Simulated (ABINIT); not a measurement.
# PbI2 (P-3m1): G0W0 with and without spin-orbit coupling

Wanted: the effect of spin-orbit coupling on the quasiparticle gap of PbI2 (P-3m1).

Main program and level: ABINIT 10.8.3; PBE and many-body steps on it, plane waves.

### 1. The starting structure

Symmetry: P-3m1, No. 164, trigonal system. Conventional cell: a = 4.555 Å, b = 4.555 Å, c = 6.977 Å, α = 90.00°, β = 90.00°, γ = 120.00°. Nearest to Pb lie 6 I at 3.21 Å. Nearest to I lie 3 Pb at 3.21 Å. Farther neighbours and most contacts between anions are not listed.

The cell and positions come from the Crystallography Open Database and are kept as given unless a step says otherwise. Spin-orbit coupling is left out unless a step names it.

### 2. Empty states on the mesh, 3×3×2 mesh, 107 bands

This step: ABINIT 10.8.3; DFT, PBE, plane waves, norm-conserving pseudopotentials.

The sums over transitions need many empty states on a uniform mesh; this step solves for them.

The input, run.abi:

```
acell 3*1.0 Angstrom
rprim 
  4.554999999978 0.000000000005 0.000000000000
  -2.277499999993 3.944745714217 0.000000000000
  0.000000000000 0.000000000000 6.977000000000
ntypat 2
znucl 82 53
natom 3
typat 1 2 2
xred 
  0.000000000000 0.000000000000 0.000000000000
  0.333333333333 0.666666666667 0.265000000000
  0.666666666667 0.333333333333 0.735000000000
pp_dirpath "pseudos"
pseudos "Pb.upf, I.upf"
ecut 31
ngkpt 3 3 2
nshiftk 1
shiftk 0 0 0
kptopt 1
chksymbreak 0
iscf -2
irdden 1
istwfk *1
nband 107
nbdbuf 8
tolwfr 1e-09
nstep 60
prtvol 0
indata_prefix "in"
outdata_prefix "out"
tmpdata_prefix "tmp"
```

Started as:

```sh
$ OMP_NUM_THREADS=1 mpirun -n 4 abinit run.abi > log
```

Numbers of over 12 decimals in the logs are rounded to 6 here.

The program printed:

```text
.Version 10.8.3 of ABINIT. v10.8.2 released Aug 2026.

 Symmetries : space group P-3 m 1 (#164); Bravais hP (primitive hexag.)
[... echo of the input left out ...]
== DATASET  1 ==================================================================
-   mpi_nproc: 4, omp_nthreads: 1 (-1 if OMP is not activated)

--- !DatasetInfo
iteration_state: {dtset: 1, }
dimensions: {natom: 3, nkpt: 6, mband: 107, nsppol: 1, nspinor: 1, nspden: 1, mpw: 7018, }
cutoff_energies: {ecut:  31.0, pawecutdg:  -1.0, }
[...]
1.35215    1.35215    1.42864    1.42864    1.43889    1.44364    1.44364    1.48461
   1.49125    1.49125    1.49125    1.51389    1.52936    1.52936    1.56961    1.59765
   1.59769    1.64728    1.65713
 prteigrs : prtvol=0 or 1, do not print more k-points.

== END DATASET(S) ==============================================================
================================================================================

 -outvars: echo values of variables after computation  --------
            nband         107
             nkpt           6
          spgroup         164
 [... the other variables as echoed above ...]

 Calculation completed.
```

Elapsed: 58 s, on 4 MPI ranks of Arm Neoverse V1, shared host; peak memory 0.37 GiB; 3.9 min of CPU time.

Numbers from this step:

- gap: 2.221 eV
- k of the valence top: 0, 0, 0.5
- k of the conduction bottom: 0, 0, 0.5
- least direct gap: 2.221 eV
- k points computed: 6
- lowest point of the top converged band, above the valence top: 39.28 eV

On this mesh the gap is 2.221 eV.

The density comes from a self-consistent run that is not shown.

### 3. Screening, 3×3×2 mesh, 99 bands, screening to 98 eV

The RPA dielectric matrix is built and inverted for each q.

This step: RPA screening on PBE, plane waves, norm-conserving pseudopotentials.

Changes to run.abi since step 2:

```diff
@@ -21,10 +21,11 @@
 chksymbreak 0
-iscf -2
-irdden 1
 istwfk *1
-nband 107
-nbdbuf 8
-tolwfr 1e-09
-nstep 60
-prtvol 0
+occopt 1
+irdwfk 1
+optdriver 3
+nband 99
+ecuteps 3.6
+inclvkb 0
+awtr 1
+symchi 1
 indata_prefix "in"
```

The program printed:

```text
.Version 10.8.3 of ABINIT. v10.8.2 released Aug 2026.

 Symmetries : space group P-3 m 1 (#164); Bravais hP (primitive hexag.)
[... echo of the input left out ...]
== DATASET  1 ==================================================================
-   mpi_nproc: 4, omp_nthreads: 1 (-1 if OMP is not activated)

--- !DatasetInfo
iteration_state: {dtset: 1, }
dimensions: {natom: 3, nkpt: 6, mband: 99, nsppol: 1, nspinor: 1, nspden: 1, mpw: 7018, }
cutoff_energies: {ecut:  31.0, pawecutdg:  -1.0, }
electrons: {nelect:   2.80000000E+01, charge:   0.00000000E+00, occopt:   1.00000000E+00, tsmear:   1.00000000E-02, }

 SCREENING: Calculation of the susceptibility and dielectric matrices

 Based on a program developped by R.W. Godby, V. Olevano, G. Onida, and L. Reining.
 Incorporated in ABINIT by V. Olevano, G.-M. Rignanese, and M. Torrent.
.Using double precision arithmetic ; gwpc =  8

[... cell and pseudopotentials left out ...]
--------------------------------------------------------------------------------

 ==== K-mesh for the wavefunctions ====
 Number of points in the irreducible wedge :     6
[... list of points left out ...]
 Together with 12 symmetry operations and time-reversal symmetry
 yields    18 points in the full Brillouin Zone.

 ==== Q-mesh for the screening function ====
 Number of points in the irreducible wedge :     6
[... list of points left out ...]
 Together with 12 symmetry operations and time-reversal symmetry
 yields    18 points in the full Brillouin Zone.

 setmesh: FFT mesh size selected  =    25x   25x   45
          total number of points  =        28125

 vcoul_init : cutoff-mode = AUXILIARY_FUNCTION
 q-points for optical limit:   1
     1)      0.000010    0.000020    0.000030

- screening: taking advantage of time-reversal symmetry
- Maximum band index for partially occupied states nbvw = 14
- Remaining bands to be divided among processors   nbcw = 85
- Number of bands treated by each node ~21

 Number of electrons calculated from density =   28.0000; Expected =   28.0000
 average of density, n =  0.033097
 r_s =    1.9322
 omega_plasma =   17.5488 [eV]

 calculating chi0 at frequencies [eV] :
  1    0.000000E+00    0.000000E+00
  2    0.000000E+00    1.754883E+01

--------------------------------------------------------------------------------
  q-point number  1        q = ( 0.000000, 0.000000, 0.000000) [r.l.u.]
--------------------------------------------------------------------------------
[... chi0 elements left out ...]
 For q-point:  0.000010 0.000020 0.000030
  dielectric constant =   4.8807
  dielectric constant without local fields =   5.9064

  Average fulfillment of the sum rule on Im[epsilon] for q-point    1 :     79.90  [%]
[... wings left out ...]
  q-point number  2        q = ( 0.333333, 0.000000, 0.000000) [r.l.u.]
--------------------------------------------------------------------------------
[... chi0 elements left out ...]
  Average fulfillment of the sum rule on Im[epsilon] for q-point    2 :     89.15  [%]

 [... 4 further q-points ...]
```

Wall time 14 s (4 MPI ranks); peak memory 0.74 GiB.

Numbers from this step:

| Quantity | Value |
| --- | --- |
| ε∞ with local fields, on this mesh, along the program's q direction | 4.881 |
| the same without local fields | 5.906 |
| plasma frequency | 17.55 eV |
| plane waves in the screening matrix | 287 |

Local fields lower ε∞ by 17 %. On a Γ-centred mesh this coarse the value itself is usually too large, while a short band sum pulls it down.

### 4. Scalar-relativistic

The self-energy is evaluated for the states that the input lists, and the levels follow from it, in one-shot runs by the linearised quasiparticle equation.

This step: G0W0 on PBE, plane waves, norm-conserving pseudopotentials.

Changes to run.abi since step 3:

```diff
@@ -24,8 +24,17 @@
 irdwfk 1
-optdriver 3
+optdriver 4
 nband 99
+gwcalctyp 0
+ecutsigx 31
+symsigma 1
+nkptgw 2
+kptgw 
+  0.0000000000 0.0000000000 0.5000000000
+  0.0000000000 0.0000000000 0.0000000000
+bdgw 
+  12 17
+  12 17
 ecuteps 3.6
-inclvkb 0
-awtr 1
-symchi 1
+irdscr 1
+ppmodel 1
 indata_prefix "in"
```

The program printed:

```text
.Version 10.8.3 of ABINIT. v10.8.2 released Aug 2026.

 Symmetries : space group P-3 m 1 (#164); Bravais hP (primitive hexag.)
[... echo of the input left out ...]
== DATASET  1 ==================================================================
-   mpi_nproc: 4, omp_nthreads: 1 (-1 if OMP is not activated)

--- !DatasetInfo
iteration_state: {dtset: 1, }
dimensions: {natom: 3, nkpt: 6, mband: 99, nsppol: 1, nspinor: 1, nspden: 1, mpw: 7018, }
cutoff_energies: {ecut:  31.0, pawecutdg:  -1.0, }
electrons: {nelect:   2.80000000E+01, charge:   0.00000000E+00, occopt:   1.00000000E+00, tsmear:   1.00000000E-02, }

 SIGMA: Calculation of the GW corrections

 Based on a program developped by R.W. Godby, V. Olevano, G. Onida, and L. Reining.
 Incorporated in ABINIT by V. Olevano, G.-M. Rignanese, and M. Torrent.
.Using double precision arithmetic ; gwpc =  8

[... cell and pseudopotentials left out ...]
--------------------------------------------------------------------------------

 ==== K-mesh for the wavefunctions ====
 Number of points in the irreducible wedge :     6
[... list of points left out ...]
 Together with 12 symmetry operations and time-reversal symmetry
 yields    18 points in the full Brillouin Zone.

 ==== Q-mesh for screening function ====
 Number of points in the irreducible wedge :     6
[... list of points left out ...]
 Together with 12 symmetry operations and time-reversal symmetry
 yields    18 points in the full Brillouin Zone.

 vcoul_init : cutoff-mode = AUXILIARY_FUNCTION
 q-points for optical limit:   1
     1)      0.000010    0.000020    0.000030
 setmesh: FFT mesh size selected  =    40x   40x   72
          total number of points  =       115200

 Number of electrons calculated from density =   28.0000; Expected =   28.0000
 average of density, n =  0.033097
 r_s =    1.9322
 omega_plasma =   17.5488 [eV]

 === KS Band Gaps ===
  >>>> For spin  1
   Minimum direct gap =   2.2206 [eV], located at k-point      :   0.0000  0.0000  0.5000
   Fundamental gap    =   2.2206 [eV], Top of valence bands at :   0.0000  0.0000  0.5000
                                       Bottom of conduction at :   0.0000  0.0000  0.5000
 SIGMA fundamental parameters:
 PLASMON POLE MODEL  1
 number of plane-waves for SigmaX                 6957
 number of plane-waves for SigmaC and W            287
 number of plane-waves for wavefunctions          6957
 number of bands                                    99
 number of independent spin polarizations            1
 number of spinorial components                      1
 number of k-points in IBZ                           6
 number of q-points in IBZ                           6
 number of symmetry operations                      12
 number of k-points in BZ                           18
 number of q-points in BZ                           18
 number of frequencies for dSigma/dE                 9
 frequency step for dSigma/dE [eV]                0.25
 number of omega for Sigma on real axis              0
 max omega for Sigma on real axis  [eV]           0.00
 zcut for avoiding poles [eV]                     0.10

 EPSILON^-1 parameters (SCR file):
 dimension of the eps^-1 matrix on file            287
 dimension of the eps^-1 matrix used               287
 number of plane-waves for wavefunctions          6957
 number of bands                                    99
 number of q-points in IBZ                           6
 number of frequencies                               2
 number of real frequencies                          1
 number of imag frequencies                          1

 matrix elements of self-energy operator (all in [eV])

 Perturbative Calculation

--- !SelfEnergy_ee
iteration_state: {dtset: 1, }
kpoint     : [   0.000,    0.000,    0.500, ]
spin       : 1
KS_gap     :    2.221
QP_gap     :    2.862
Delta_QP_KS:    0.641
data: !SigmaeeData |
     Band     E0 <VxcDFT>   SigX SigC(E0)      Z dSigC/dE  Sig(E)    E-E0       E
       12   0.543 -11.450 -14.019   2.081   0.777  -0.287 -11.829  -0.379   0.164
       13   0.543 -11.450 -14.019   2.081   0.777  -0.287 -11.829  -0.379   0.164
       14   1.299 -11.859 -13.771   1.495   0.785  -0.274 -12.186  -0.327   0.973
       15   3.520  -8.922  -5.802  -2.731   0.808  -0.238  -8.607   0.315   3.834
       16   4.474 -10.002  -6.950  -2.585   0.802  -0.248  -9.627   0.374   4.848
       17   4.474 -10.002  -6.950  -2.585   0.802  -0.248  -9.627   0.374   4.848

--- !SelfEnergy_ee
iteration_state: {dtset: 1, }
kpoint     : [   0.000,    0.000,    0.000, ]
spin       : 1
KS_gap     :    3.170
QP_gap     :    3.931
Delta_QP_KS:    0.761
data: !SigmaeeData |
     Band     E0 <VxcDFT>   SigX SigC(E0)      Z dSigC/dE  Sig(E)    E-E0       E
[...]
15   3.762  -9.089  -5.925  -2.717   0.805  -0.242  -8.729   0.360   4.122
       16   4.664 -10.191  -7.064  -2.621   0.799  -0.251  -9.787   0.404   5.068
       17   4.664 -10.191  -7.064  -2.621   0.799  -0.251  -9.787   0.404   5.068

== END DATASET(S) ==============================================================
================================================================================

 -outvars: echo values of variables after computation  --------
           etotal      0.0000000000E+00
            nband          99
             nkpt           6
          spgroup         164
 [... the other variables as echoed above ...]

 Calculation completed.
```

The job ended after 11 s (4 MPI ranks; peak memory 0.8 GiB; 43 s of CPU time).

This step gave:

```yaml
g0w0_gap_on_the_points_computed: 2.861 eV
starting_gap_on_the_mesh: 2.221 eV
k_of_the_valence_top: 0, 0, 0.5
k_of_the_conduction_bottom: 0, 0, 0.5
z_at_the_valence_top: 0.785
z_at_the_conduction_bottom: 0.808
least_direct_g0w0_gap_on_the_computed_points: 2.861 eV
```

The gap on the mesh goes from 2.22 eV to 2.86 eV, a correction of +0.64 eV.

### 5. Empty states on the mesh, 3×3×2 mesh, 216 bands

This step: DFT, PBE with spin-orbit coupling, plane waves, norm-conserving pseudopotentials.

Changes to run.abi since step 4:

```diff
@@ -16,2 +16,3 @@
 ecut 31
+nspinor 2
 ngkpt 3 3 2
@@ -21,20 +22,10 @@
 chksymbreak 0
+iscf -2
+irdden 1
 istwfk *1
-occopt 1
-irdwfk 1
-optdriver 4
-nband 99
-gwcalctyp 0
-ecutsigx 31
-symsigma 1
-nkptgw 2
-kptgw 
-  0.0000000000 0.0000000000 0.5000000000
-  0.0000000000 0.0000000000 0.0000000000
-bdgw 
-  12 17
-  12 17
-ecuteps 3.6
-irdscr 1
-ppmodel 1
+nband 216
+nbdbuf 18
+tolwfr 1e-09
+nstep 60
+prtvol 0
 indata_prefix "in"
```

The program printed:

```text
.Version 10.8.3 of ABINIT. v10.8.2 released Aug 2026.

 Symmetries : space group P-3 m 1 (#164); Bravais hP (primitive hexag.)
[... echo of the input left out ...]
== DATASET  1 ==================================================================
-   mpi_nproc: 4, omp_nthreads: 1 (-1 if OMP is not activated)

--- !DatasetInfo
iteration_state: {dtset: 1, }
dimensions: {natom: 3, nkpt: 6, mband: 216, nsppol: 1, nspinor: 2, nspden: 1, mpw: 7018, }
cutoff_energies: {ecut:  31.0, pawecutdg:  -1.0, }
[...]
1.52791    1.52791    1.53136    1.53136    1.56711    1.56711    1.58850    1.58850
   1.60708    1.60708    1.64597    1.64608    1.64883    1.64932    1.65718    1.65722
 prteigrs : prtvol=0 or 1, do not print more k-points.

== END DATASET(S) ==============================================================
================================================================================

 -outvars: echo values of variables after computation  --------
            nband         216
             nkpt           6
          spgroup         164
 [... the other variables as echoed above ...]

 Calculation completed.
```

Wall time 7 min (4 MPI ranks); peak memory 0.61 GiB; 28 min of CPU time.

Numbers from this step:

| Item | Value |
| --- | --- |
| gap | 1.430 eV |
| k of the valence top | 0, 0, 0.5 |
| k of the conduction bottom | 0, 0, 0.5 |
| least direct gap | 1.430 eV |
| k points computed | 6 |
| lowest point of the top converged band, above the valence top | 39.13 eV |

On this mesh the gap is 1.430 eV.

The density comes from a self-consistent run that is not shown, made with spin-orbit coupling and fully relativistic files.

### 6. Screening, 3×3×2 mesh, 198 bands, screening to 98 eV

This step: RPA screening on PBE with spin-orbit coupling, plane waves, norm-conserving pseudopotentials.

Changes to run.abi since step 5:

```diff
@@ -22,10 +22,11 @@
 chksymbreak 0
-iscf -2
-irdden 1
 istwfk *1
-nband 216
-nbdbuf 18
-tolwfr 1e-09
-nstep 60
-prtvol 0
+occopt 1
+irdwfk 1
+optdriver 3
+nband 198
+ecuteps 3.6
+inclvkb 0
+awtr 1
+symchi 1
 indata_prefix "in"
```

The program printed:

```text
.Version 10.8.3 of ABINIT. v10.8.2 released Aug 2026.

 Symmetries : space group P-3 m 1 (#164); Bravais hP (primitive hexag.)
[... echo of the input left out ...]
== DATASET  1 ==================================================================
-   mpi_nproc: 4, omp_nthreads: 1 (-1 if OMP is not activated)

--- !DatasetInfo
iteration_state: {dtset: 1, }
dimensions: {natom: 3, nkpt: 6, mband: 198, nsppol: 1, nspinor: 2, nspden: 1, mpw: 7018, }
cutoff_energies: {ecut:  31.0, pawecutdg:  -1.0, }
electrons: {nelect:   2.80000000E+01, charge:   0.00000000E+00, occopt:   1.00000000E+00, tsmear:   1.00000000E-02, }

 SCREENING: Calculation of the susceptibility and dielectric matrices

 Based on a program developped by R.W. Godby, V. Olevano, G. Onida, and L. Reining.
 Incorporated in ABINIT by V. Olevano, G.-M. Rignanese, and M. Torrent.
.Using double precision arithmetic ; gwpc =  8

[... cell and pseudopotentials left out ...]
--------------------------------------------------------------------------------

 ==== K-mesh for the wavefunctions ====
 Number of points in the irreducible wedge :     6
[... list of points left out ...]
 Together with 12 symmetry operations and time-reversal symmetry
 yields    18 points in the full Brillouin Zone.

 ==== Q-mesh for the screening function ====
 Number of points in the irreducible wedge :     6
[... list of points left out ...]
 Together with 12 symmetry operations and time-reversal symmetry
 yields    18 points in the full Brillouin Zone.

 setmesh: FFT mesh size selected  =    25x   25x   45
          total number of points  =        28125

 vcoul_init : cutoff-mode = AUXILIARY_FUNCTION
 q-points for optical limit:   1
     1)      0.000010    0.000020    0.000030

- screening: taking advantage of time-reversal symmetry
- Maximum band index for partially occupied states nbvw = 28
- Remaining bands to be divided among processors   nbcw = 170
- Number of bands treated by each node ~42

 Number of electrons calculated from density =   28.0000; Expected =   28.0000
 average of density, n =  0.033097
 r_s =    1.9322
 omega_plasma =   17.5488 [eV]

 calculating chi0 at frequencies [eV] :
  1    0.000000E+00    0.000000E+00
  2    0.000000E+00    1.754883E+01

--------------------------------------------------------------------------------
  q-point number  1        q = ( 0.000000, 0.000000, 0.000000) [r.l.u.]
--------------------------------------------------------------------------------
[... chi0 elements left out ...]
 For q-point:  0.000010 0.000020 0.000030
  dielectric constant =   6.2262
  dielectric constant without local fields =   7.4176

  Average fulfillment of the sum rule on Im[epsilon] for q-point    1 :     79.90  [%]
[... wings left out ...]
  q-point number  2        q = ( 0.333333, 0.000000, 0.000000) [r.l.u.]
--------------------------------------------------------------------------------
[... chi0 elements left out ...]
  Average fulfillment of the sum rule on Im[epsilon] for q-point    2 :     89.18  [%]

 [... 4 further q-points ...]
```

Elapsed: 1.8 min, on 4 MPI ranks; peak memory 2.1 GiB.

This step gave:

* ε∞ with local fields, on this mesh, along the program's q direction: 6.226
* the same without local fields: 7.418
* plasma frequency: 17.55 eV
* plane waves in the screening matrix: 287

(Part 1 of 2 ends here.)

[Paths, hosts, dates, memory and timing lines, banners, echoed tables and standing remarks are left out of the program output.]

[Logs are printed without paths, hosts, clocks, repeated set-up lines and the standing remarks that a program may print on its own settings, such as how far it seeks lower states.]

[Runs of the session that timed out or met a known fault of the program may be left out.]

[Hosts, paths, dates, database ids (printed as entryN), source tags and the programs' standing remarks are cut or masked in the printed files.]

[G0W0 gaps are taken among the corrected bands and points alone; a level outside them can change the order at an edge.]

[Where the unnamed code stands beside ABINIT at settings called matched, ABINIT's density can come from a denser mesh and the files from another edition; pairs whose starting gaps differed by over 0.03 eV were left out, so agreement reads better than it is.]
